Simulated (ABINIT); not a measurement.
# How the form of the self-energy moves the gap of BeS (F-43m), part 2 of 2

How much does the gap of BeS (F-43m) depend on the approximation to the self-energy?

ABINIT 10.8.3.22 (patched build); PBE and many-body steps on it, plane waves. Known limits of the many-body steps: not at the basis limit; coarse k mesh.

So far. Step 6 (G0W0, von der Linden-Horsch plasmon pole): Against G0W0 in ABINIT (4×4×4 mesh, 44 bands, screening to 152.4 eV, Godby-Needs plasmon pole), the gap moves by +0.002 eV. Step 7 (G0W0, Engel-Farid plasmon pole): Against G0W0 in ABINIT (4×4×4 mesh, 44 bands, screening to 152.4 eV, Godby-Needs plasmon pole), the gap moves by +0.075 eV.

The database entry behind the starting cell differs from later determinations by our own check (0.1 to 0.3 % short, probably kX units), so it need not match the best structure at ambient conditions.

## (8) One-shot SEX

This step: one-shot SEX on PBE, plane waves, norm-conserving pseudopotentials.

Contents of run.abi:

```
acell 3*1.0 Angstrom
rprim 
  0.000000000000 2.425000000000 2.425000000000
  2.425000000000 -0.000000000000 2.425000000000
  2.425000000000 2.425000000000 -0.000000000000
ntypat 2
znucl 4 16
natom 2
typat 1 2
xred 
  0.000000000000 0.000000000000 0.000000000000
  0.250000000000 0.250000000000 0.250000000000
pp_dirpath "pseudos"
pseudos "Be.upf, S.upf"
ecut 38
ngkpt 4 4 4
nshiftk 1
shiftk 0 0 0
kptopt 1
chksymbreak 0
istwfk *1
occopt 1
irdwfk 1
optdriver 4
nband 44
gwcalctyp 6
ecutsigx 38
symsigma 1
nkptgw 2
kptgw 
  0.0000000000 0.0000000000 0.0000000000
  0.5000000000 0.5000000000 0.0000000000
bdgw 
  3 8
  4 7
ecuteps 5.6
irdscr 1
indata_prefix "in"
outdata_prefix "out"
tmpdata_prefix "tmp"
```

Launch:

```console
$ abinit run.abi > log
```

Numbers of over 12 decimals in the logs are rounded to 6 here.

The log of the run:

```text
.Version 10.8.3.22 of ABINIT. v10.8.2 released Aug 2026.

 Symmetries : space group F-4 3 m (#216); Bravais cF (face-center cubic)
[... echo of the input left out ...]
== DATASET  1 ==================================================================
-   mpi_nproc: 1, omp_nthreads: -1 (-1 if OMP is not activated)

--- !DatasetInfo
iteration_state: {dtset: 1, }
dimensions: {natom: 2, nkpt: 8, mband: 44, nsppol: 1, nspinor: 1, nspden: 1, mpw: 2180, }
cutoff_energies: {ecut:  38.0, pawecutdg:  -1.0, }
[...]
Band     E0 <VxcDFT>   SigX SigC(E0)      Z dSigC/dE  Sig(E)    E-E0       E
[...]
6   6.935  -9.342  -5.026   2.598   1.000   0.000  -2.428   6.914  13.849
        7   8.740 -10.497  -5.690   2.793   1.000   0.000  -2.896   7.601  16.341

== END DATASET(S) ==============================================================
================================================================================

 -outvars: echo values of variables after computation  --------
           etotal      0.0000000000E+00
            nband          44
             nkpt           8
          spgroup         216
 [... the other variables as echoed above ...]

 Calculation completed.
```

Run time: 1.7 s. Hardware: 1 MPI rank of Arm Neoverse V2, shared host; peak memory 0.12 GiB.

Numbers from this step:

* quasiparticle gap on the points computed: 2.774 eV
* starting gap on the mesh: 3.114 eV
* k of the valence top: 0, 0, 0
* k of the conduction bottom: 0.5, 0.5, 0
* least direct quasiparticle gap on the computed points: 6.309 eV

Against G0W0 in ABINIT (4×4×4 mesh, 44 bands, screening to 152.4 eV, Godby-Needs plasmon pole), the gap moves by −1.653 eV.

## (9) One-shot COHSEX

This step: one-shot COHSEX on PBE, plane waves, norm-conserving pseudopotentials.

run.abi: that of step 8 with these lines changed.

```diff
@@ -25,3 +25,3 @@
 nband 44
-gwcalctyp 6
+gwcalctyp 7
 ecutsigx 38
```

Launch:

```console
$ abinit run.abi > log
```

The log of the run:

```text
.Version 10.8.3.22 of ABINIT. v10.8.2 released Aug 2026.

 Symmetries : space group F-4 3 m (#216); Bravais cF (face-center cubic)
[... echo of the input left out ...]
== DATASET  1 ==================================================================
-   mpi_nproc: 1, omp_nthreads: -1 (-1 if OMP is not activated)

--- !DatasetInfo
iteration_state: {dtset: 1, }
dimensions: {natom: 2, nkpt: 8, mband: 44, nsppol: 1, nspinor: 1, nspden: 1, mpw: 2180, }
cutoff_energies: {ecut:  38.0, pawecutdg:  -1.0, }
[...]
Band     E0 <VxcDFT>   SigX SigC(E0)      Z dSigC/dE  Sig(E)    E-E0       E
[...]
6   6.935  -9.342  -5.026  -5.346   1.000   0.000 -10.372  -1.030   5.905
        7   8.740 -10.497  -5.690  -5.629   1.000   0.000 -11.318  -0.821   7.919

== END DATASET(S) ==============================================================
================================================================================

 -outvars: echo values of variables after computation  --------
           etotal      0.0000000000E+00
            nband          44
             nkpt           8
          spgroup         216
 [... the other variables as echoed above ...]

 Calculation completed.
```

Run time: 1.7 s. Hardware: 1 MPI rank; peak memory 0.12 GiB.

Numbers from this step:

```
quasiparticle gap on the points computed              : 5.366 eV
starting gap on the mesh                              : 3.114 eV
k of the valence top                                  : 0, 0, 0
k of the conduction bottom                            : 0.5, 0.5, 0
least direct quasiparticle gap on the computed points : 8.197 eV
```

Against G0W0 in ABINIT (4×4×4 mesh, 44 bands, screening to 152.4 eV, Godby-Needs plasmon pole), the gap moves by +0.939 eV.

## (10) One-shot Hartree-Fock

This step: one-shot Hartree-Fock on PBE, plane waves, norm-conserving pseudopotentials.

run.abi: that of step 9 with these lines changed.

```diff
@@ -24,4 +24,4 @@
 optdriver 4
-nband 44
-gwcalctyp 7
+nband 9
+gwcalctyp 5
 ecutsigx 38
@@ -35,4 +35,4 @@
   4 7
-ecuteps 5.6
-irdscr 1
+ixc_sigma 40
+fftgw 31
 indata_prefix "in"
```

Launch:

```console
$ abinit run.abi > log
```

The log of the run:

```text
.Version 10.8.3.22 of ABINIT. v10.8.2 released Aug 2026.

 Symmetries : space group F-4 3 m (#216); Bravais cF (face-center cubic)
[... echo of the input left out ...]
== DATASET  1 ==================================================================
-   mpi_nproc: 1, omp_nthreads: -1 (-1 if OMP is not activated)

--- !DatasetInfo
iteration_state: {dtset: 1, }
dimensions: {natom: 2, nkpt: 8, mband: 9, nsppol: 1, nspinor: 1, nspden: 1, mpw: 2180, }
cutoff_energies: {ecut:  38.0, pawecutdg:  -1.0, }
[...]
Band     E0 <VxcDFT>   SigX SigC(E0)      Z dSigC/dE  Sig(E)    E-E0       E
[...]
6   6.935  -9.342  -5.026   0.000   1.000   0.000  -5.026   4.316  11.251
        7   8.740 -10.497  -5.690   0.000   1.000   0.000  -5.690   4.808  13.548

== END DATASET(S) ==============================================================
================================================================================

 -outvars: echo values of variables after computation  --------
           etotal      0.0000000000E+00
            nband           9
             nkpt           8
          spgroup         216
 [... the other variables as echoed above ...]

 Calculation completed.
```

Wall time 1.6 s (1 MPI rank); peak memory 0.11 GiB.

Numbers from this step:

| Property | Result |
| --- | --- |
| quasiparticle gap on the points computed | 10.39 eV |
| starting gap on the mesh | 3.114 eV |
| k of the valence top | 0, 0, 0 |
| k of the conduction bottom | 0.5, 0.5, 0 |
| least direct quasiparticle gap on the computed points | 13.90 eV |

Against G0W0 in ABINIT (4×4×4 mesh, 44 bands, screening to 152.4 eV, Godby-Needs plasmon pole), the gap moves by +5.963 eV.

## (11) Screening, 4×4×4 mesh, 44 bands, screening to 152.4 eV

This step: RPA screening on PBE, plane waves, norm-conserving pseudopotentials.

run.abi: that of step 10 with these lines changed.

```diff
@@ -23,16 +23,14 @@
 irdwfk 1
-optdriver 4
-nband 9
-gwcalctyp 5
-ecutsigx 38
-symsigma 1
-nkptgw 2
-kptgw 
-  0.0000000000 0.0000000000 0.0000000000
-  0.5000000000 0.5000000000 0.0000000000
-bdgw 
-  3 8
-  4 7
-ixc_sigma 40
-fftgw 31
+optdriver 3
+nband 44
+ecuteps 5.6
+inclvkb 2
+awtr 1
+symchi 1
+gwcalctyp 2
+nfreqre 16
+freqremax 40 eV
+nfreqim 8
+spmeth 1
+nomegasf 120
 indata_prefix "in"
```

Launch:

```console
$ abinit run.abi > log
```

The log of the run:

```text
.Version 10.8.3.22 of ABINIT. v10.8.2 released Aug 2026.

 Symmetries : space group F-4 3 m (#216); Bravais cF (face-center cubic)
[... echo of the input left out ...]
== DATASET  1 ==================================================================
-   mpi_nproc: 1, omp_nthreads: -1 (-1 if OMP is not activated)

--- !DatasetInfo
iteration_state: {dtset: 1, }
dimensions: {natom: 2, nkpt: 8, mband: 44, nsppol: 1, nspinor: 1, nspden: 1, mpw: 2180, }
cutoff_energies: {ecut:  38.0, pawecutdg:  -1.0, }
electrons: {nelect:   1.00000000E+01, charge:   0.00000000E+00, occopt:   1.00000000E+00, tsmear:   1.00000000E-02, }

 SCREENING: Calculation of the susceptibility and dielectric matrices

 Based on a program developped by R.W. Godby, V. Olevano, G. Onida, and L. Reining.
 Incorporated in ABINIT by V. Olevano, G.-M. Rignanese, and M. Torrent.
.Using double precision arithmetic ; gwpc =  8

[... cell and pseudopotentials left out ...]
--------------------------------------------------------------------------------

 ==== K-mesh for the wavefunctions ====
 Number of points in the irreducible wedge :     8
[... list of points left out ...]
 Together with 24 symmetry operations and time-reversal symmetry
 yields    64 points in the full Brillouin Zone.

 ==== Q-mesh for the screening function ====
 Number of points in the irreducible wedge :     8
[... list of points left out ...]
 Together with 24 symmetry operations and time-reversal symmetry
 yields    64 points in the full Brillouin Zone.

 setmesh: FFT mesh size selected  =    25x   25x   25
          total number of points  =        15625

 vcoul_init : cutoff-mode = AUXILIARY_FUNCTION
 q-points for optical limit:   1
     1)      0.000010    0.000020    0.000030

- screening: taking advantage of time-reversal symmetry
- Maximum band index for partially occupied states nbvw = 5
- Remaining bands to be divided among processors   nbcw = 39
- Number of bands treated by each node ~39

 Number of electrons calculated from density =   10.0000; Expected =   10.0000
 average of density, n =  0.051956
 r_s =    1.6625
 omega_plasma =   21.9874 [eV]

 calculating chi0 at frequencies [eV] :
  1    0.000000E+00    0.000000E+00
  2    2.666667E+00    0.000000E+00
  3    5.333333E+00    0.000000E+00
[...]
23    0.000000E+00    5.599819E+01
 24    0.000000E+00    7.884605E+01

--------------------------------------------------------------------------------
  q-point number  1        q = ( 0.000000, 0.000000, 0.000000) [r.l.u.]
--------------------------------------------------------------------------------
[... chi0 elements left out ...]
  [... further frequencies ...]

 No. of calculated frequencies >  15, stop printing
 For q-point:  0.000010 0.000020 0.000030
  dielectric constant =   5.7865
  dielectric constant without local fields =   6.7030

  Average fulfillment of the sum rule on Im[epsilon] for q-point    1 :     66.37  [%]
[... wings left out ...]
  q-point number  2        q = ( 0.250000, 0.000000, 0.000000) [r.l.u.]
--------------------------------------------------------------------------------
[... chi0 elements left out ...]
  [... further frequencies ...]

 No. of calculated frequencies >  15, stop printing
  Average fulfillment of the sum rule on Im[epsilon] for q-point    2 :     77.81  [%]

 [... 6 further q-points ...]
```

It took 11 s on 1 MPI rank; peak memory 0.19 GiB.

Numbers from this step:

```
ε∞ with local fields, on this mesh, along the program's q direction : 5.787
the same without local fields                                       : 6.703
plasma frequency                                                    : 21.99 eV
plane waves in the screening matrix                                 : 113
```

## (12) G0W0, contour deformation

This step: G0W0 on PBE, plane waves, norm-conserving pseudopotentials.

run.abi: that of step 11 with these lines changed.

```diff
@@ -23,14 +23,16 @@
 irdwfk 1
-optdriver 3
+optdriver 4
 nband 44
+gwcalctyp 2
+ecutsigx 38
+symsigma 1
+nkptgw 2
+kptgw 
+  0.0000000000 0.0000000000 0.0000000000
+  0.5000000000 0.5000000000 0.0000000000
+bdgw 
+  3 8
+  4 7
 ecuteps 5.6
-inclvkb 2
-awtr 1
-symchi 1
-gwcalctyp 2
-nfreqre 16
-freqremax 40 eV
-nfreqim 8
-spmeth 1
-nomegasf 120
+irdscr 1
 indata_prefix "in"
```

Launch:

```console
$ abinit run.abi > log
```

The log of the run:

```text
.Version 10.8.3.22 of ABINIT. v10.8.2 released Aug 2026.

 Symmetries : space group F-4 3 m (#216); Bravais cF (face-center cubic)
[... echo of the input left out ...]
== DATASET  1 ==================================================================
-   mpi_nproc: 1, omp_nthreads: -1 (-1 if OMP is not activated)

--- !DatasetInfo
iteration_state: {dtset: 1, }
dimensions: {natom: 2, nkpt: 8, mband: 44, nsppol: 1, nspinor: 1, nspden: 1, mpw: 2180, }
cutoff_energies: {ecut:  38.0, pawecutdg:  -1.0, }
[...]
Band     E0 <VxcDFT>   SigX SigC(E0)      Z dSigC/dE  Sig(E)    E-E0       E
[...]
7   8.740 -10.497  -5.690  -3.857   0.813  -0.231  -9.725   0.772   9.512
        7   0.000   0.000   0.000  -0.000   0.000   0.000  -0.000  -0.000  -0.000

== END DATASET(S) ==============================================================
================================================================================

 -outvars: echo values of variables after computation  --------
           etotal      0.0000000000E+00
            nband          44
             nkpt           8
          spgroup         216
 [... the other variables as echoed above ...]

 Calculation completed.
```

It took 3.4 s on 1 MPI rank; peak memory 0.2 GiB.

This step gave:

```yaml
g0w0_gap_on_the_points_computed: 4.447 eV
starting_gap_on_the_mesh: 3.114 eV
k_of_the_valence_top: 0, 0, 0
k_of_the_conduction_bottom: 0.5, 0.5, 0
least_direct_g0w0_gap_on_the_computed_points: 7.23 eV
```

Against G0W0 in ABINIT (4×4×4 mesh, 44 bands, screening to 152.4 eV, Godby-Needs plasmon pole), the gap moves by +0.020 eV.

## (13) Screening, 4×4×4 mesh, 44 bands, screening to 152.4 eV

This step: RPA screening on PBE, plane waves, norm-conserving pseudopotentials.

run.abi: that of step 12 with these lines changed.

```diff
@@ -23,16 +23,11 @@
 irdwfk 1
-optdriver 4
+optdriver 3
 nband 44
-gwcalctyp 2
-ecutsigx 38
-symsigma 1
-nkptgw 2
-kptgw 
-  0.0000000000 0.0000000000 0.0000000000
-  0.5000000000 0.5000000000 0.0000000000
-bdgw 
-  3 8
-  4 7
 ecuteps 5.6
-irdscr 1
+inclvkb 2
+awtr 1
+symchi 1
+gwcalctyp 1
+nfreqre 0
+nfreqim 16
 indata_prefix "in"
```

Launch:

```console
$ abinit run.abi > log
```

The log of the run:

```text
.Version 10.8.3.22 of ABINIT. v10.8.2 released Aug 2026.

 Symmetries : space group F-4 3 m (#216); Bravais cF (face-center cubic)
[... echo of the input left out ...]
== DATASET  1 ==================================================================
-   mpi_nproc: 1, omp_nthreads: -1 (-1 if OMP is not activated)

--- !DatasetInfo
iteration_state: {dtset: 1, }
dimensions: {natom: 2, nkpt: 8, mband: 44, nsppol: 1, nspinor: 1, nspden: 1, mpw: 2180, }
cutoff_energies: {ecut:  38.0, pawecutdg:  -1.0, }
[...]
No. of calculated frequencies >  15, stop printing
 For q-point:  0.000010 0.000020 0.000030
  dielectric constant =   5.7326
  dielectric constant without local fields =   6.6347

  Average fulfillment of the sum rule on Im[epsilon] for q-point    1 :     66.37  [%]
[... wings left out ...]
  q-point number  2        q = ( 0.250000, 0.000000, 0.000000) [r.l.u.]
--------------------------------------------------------------------------------
[... chi0 elements left out ...]
  [... further frequencies ...]

 No. of calculated frequencies >  15, stop printing
  Average fulfillment of the sum rule on Im[epsilon] for q-point    2 :     77.81  [%]

 [... 6 further q-points ...]
```

Elapsed: 15 s, on 1 MPI rank; peak memory 0.16 GiB.

This step gave:

```yaml
eps_infinity_with_local_fields_on_this_mesh_along_the_program_s_q_direction: 5.733
the_same_without_local_fields: 6.635
plasma_frequency: 21.99 eV
plane_waves_in_the_screening_matrix: 113
```

## (14) G0W0, analytic continuation

This step: G0W0 on PBE, plane waves, norm-conserving pseudopotentials.

run.abi: that of step 13 with these lines changed.

```diff
@@ -23,11 +23,18 @@
 irdwfk 1
-optdriver 3
+optdriver 4
 nband 44
+gwcalctyp 1
+ecutsigx 38
+symsigma 1
+nkptgw 2
+kptgw 
+  0.0000000000 0.0000000000 0.0000000000
+  0.5000000000 0.5000000000 0.0000000000
+bdgw 
+  3 8
+  4 7
 ecuteps 5.6
-inclvkb 2
-awtr 1
-symchi 1
-gwcalctyp 1
-nfreqre 0
-nfreqim 16
+irdscr 1
+nomegasi 12
+omegasimax 25 eV
 indata_prefix "in"
```

Launch:

```console
$ abinit run.abi > log
```

The log of the run:

```text
.Version 10.8.3.22 of ABINIT. v10.8.2 released Aug 2026.

 Symmetries : space group F-4 3 m (#216); Bravais cF (face-center cubic)
[... echo of the input left out ...]
== DATASET  1 ==================================================================
-   mpi_nproc: 1, omp_nthreads: -1 (-1 if OMP is not activated)

--- !DatasetInfo
iteration_state: {dtset: 1, }
dimensions: {natom: 2, nkpt: 8, mband: 44, nsppol: 1, nspinor: 1, nspden: 1, mpw: 2180, }
cutoff_energies: {ecut:  38.0, pawecutdg:  -1.0, }
[...]
Band     E0 <VxcDFT>   SigX SigC(E0)      Z dSigC/dE  Sig(E)    E-E0       E
[...]
7   3.361 -10.497  -5.690  -3.862   0.817  -0.223  -9.727   0.770   4.131
        7   0.000   0.000   0.000  -0.019  -0.009  -0.013  -0.025  -0.025  -0.025

== END DATASET(S) ==============================================================
================================================================================

 -outvars: echo values of variables after computation  --------
           etotal      0.0000000000E+00
            nband          44
             nkpt           8
          spgroup         216
 [... the other variables as echoed above ...]

 Calculation completed.
```

The job ended after 4.4 s (1 MPI rank; peak memory 0.19 GiB).

Numbers from this step:

| Property | Result |
| --- | --- |
| G0W0 gap on the points computed | 4.449 eV |
| starting gap on the mesh | 3.114 eV |
| k of the valence top | 0, 0, 0 |
| k of the conduction bottom | 0.5, 0.5, 0 |
| least direct G0W0 gap on the computed points | 7.225 eV |

Against G0W0 in ABINIT (4×4×4 mesh, 44 bands, screening to 152.4 eV, Godby-Needs plasmon pole), the gap moves by +0.022 eV.

## (15) The runs together

Times are wall times on 1 MPI rank of Arm Neoverse V2, shared host, good to a factor of about two. A run's time includes the screening step that it read.

```csv
run,mesh,bands,screening cutoff (eV),DFT gap (eV),gap on the mesh (eV),direct (eV),ε∞ used,time
"G0W0, Godby-Needs plasmon pole",4×4×4,44,152.4,3.114,4.427,7.241,5.73,12 s
"G0W0, Hybertsen-Louie plasmon pole",4×4×4,44,152.4,3.114,4.502,7.396,5.73,13 s
"G0W0, von der Linden-Horsch plasmon pole",4×4×4,44,152.4,3.114,4.429,7.335,5.73,11 s
"G0W0, Engel-Farid plasmon pole",4×4×4,44,152.4,3.114,4.502,7.342,5.73,11 s
one-shot SEX,4×4×4,44,152.4,3.114,2.774,6.309,5.73,9.6 s
one-shot COHSEX,4×4×4,44,152.4,3.114,5.366,8.197,5.73,9.7 s
one-shot Hartree-Fock,4×4×4,-,-,3.114,10.390,13.896,-,1.6 s
"G0W0, contour deformation",4×4×4,44,152.4,3.114,4.447,7.230,5.79,15 s
"G0W0, analytic continuation",4×4×4,44,152.4,3.114,4.449,7.225,5.73,19 s
```

## (16) Results

| Item | Value |
| --- | --- |
| G0W0, Godby-Needs plasmon pole | 4.427 eV |
| G0W0, Hybertsen-Louie plasmon pole | 4.502 eV |
| G0W0, von der Linden-Horsch plasmon pole | 4.429 eV |
| G0W0, Engel-Farid plasmon pole | 4.502 eV |
| one-shot SEX | 2.774 eV |
| one-shot COHSEX | 5.366 eV |
| one-shot Hartree-Fock | 10.390 eV |
| G0W0, contour deformation | 4.447 eV |
| G0W0, analytic continuation | 4.449 eV |
| known limits | not at the basis limit; coarse k mesh |

What this shows: G0W0, Hybertsen-Louie plasmon pole: +0.075 eV against G0W0, Godby-Needs plasmon pole. G0W0, von der Linden-Horsch plasmon pole: +0.002 eV against G0W0, Godby-Needs plasmon pole. G0W0, Engel-Farid plasmon pole: +0.075 eV against G0W0, Godby-Needs plasmon pole. One-shot SEX: −1.653 eV against G0W0, Godby-Needs plasmon pole. One-shot COHSEX: +0.939 eV against G0W0, Godby-Needs plasmon pole. One-shot Hartree-Fock: +5.963 eV against G0W0, Godby-Needs plasmon pole. G0W0, contour deformation: +0.020 eV against G0W0, Godby-Needs plasmon pole. G0W0, analytic continuation: +0.022 eV against G0W0, Godby-Needs plasmon pole. Bare exchange alone opens the gap to 10.39 eV; against G0W0, correlation takes back 5.96 eV. Static COHSEX lies above G0W0: it lacks the factor Z and overstates the Coulomb hole of the filled states. Bands and cutoff are finite, so the gap is not at the basis limit. The miss can reach some tenths of an eV and take either sign; the mesh is an error of its own. In the G0W0 runs levels were corrected at 2 k points alone, so a gap called «on the mesh» is the least over those, and an edge elsewhere would be missed. The 4×4×4 mesh is coarse for this cell, which bears on the long-range parts of exchange and screening.

[Paths, hosts, dates, memory and timing lines, banners, echoed tables and standing remarks are left out of the program output.]

[Logs are printed without paths, hosts, clocks, repeated set-up lines and the standing remarks that a program may print on its own settings, such as how far it seeks lower states.]

[Runs of the session that timed out or met a known fault of the program may be left out.]

[Hosts, paths, dates, database ids (printed as entryN), source tags and the programs' standing remarks are cut or masked in the printed files.]

[G0W0 gaps are taken among the corrected bands and points alone; a level outside them can change the order at an edge.]

[Where the unnamed code stands beside ABINIT at settings called matched, ABINIT's density can come from a denser mesh and the files from another edition; pairs whose starting gaps differed by over 0.03 eV were left out, so agreement reads better than it is.]
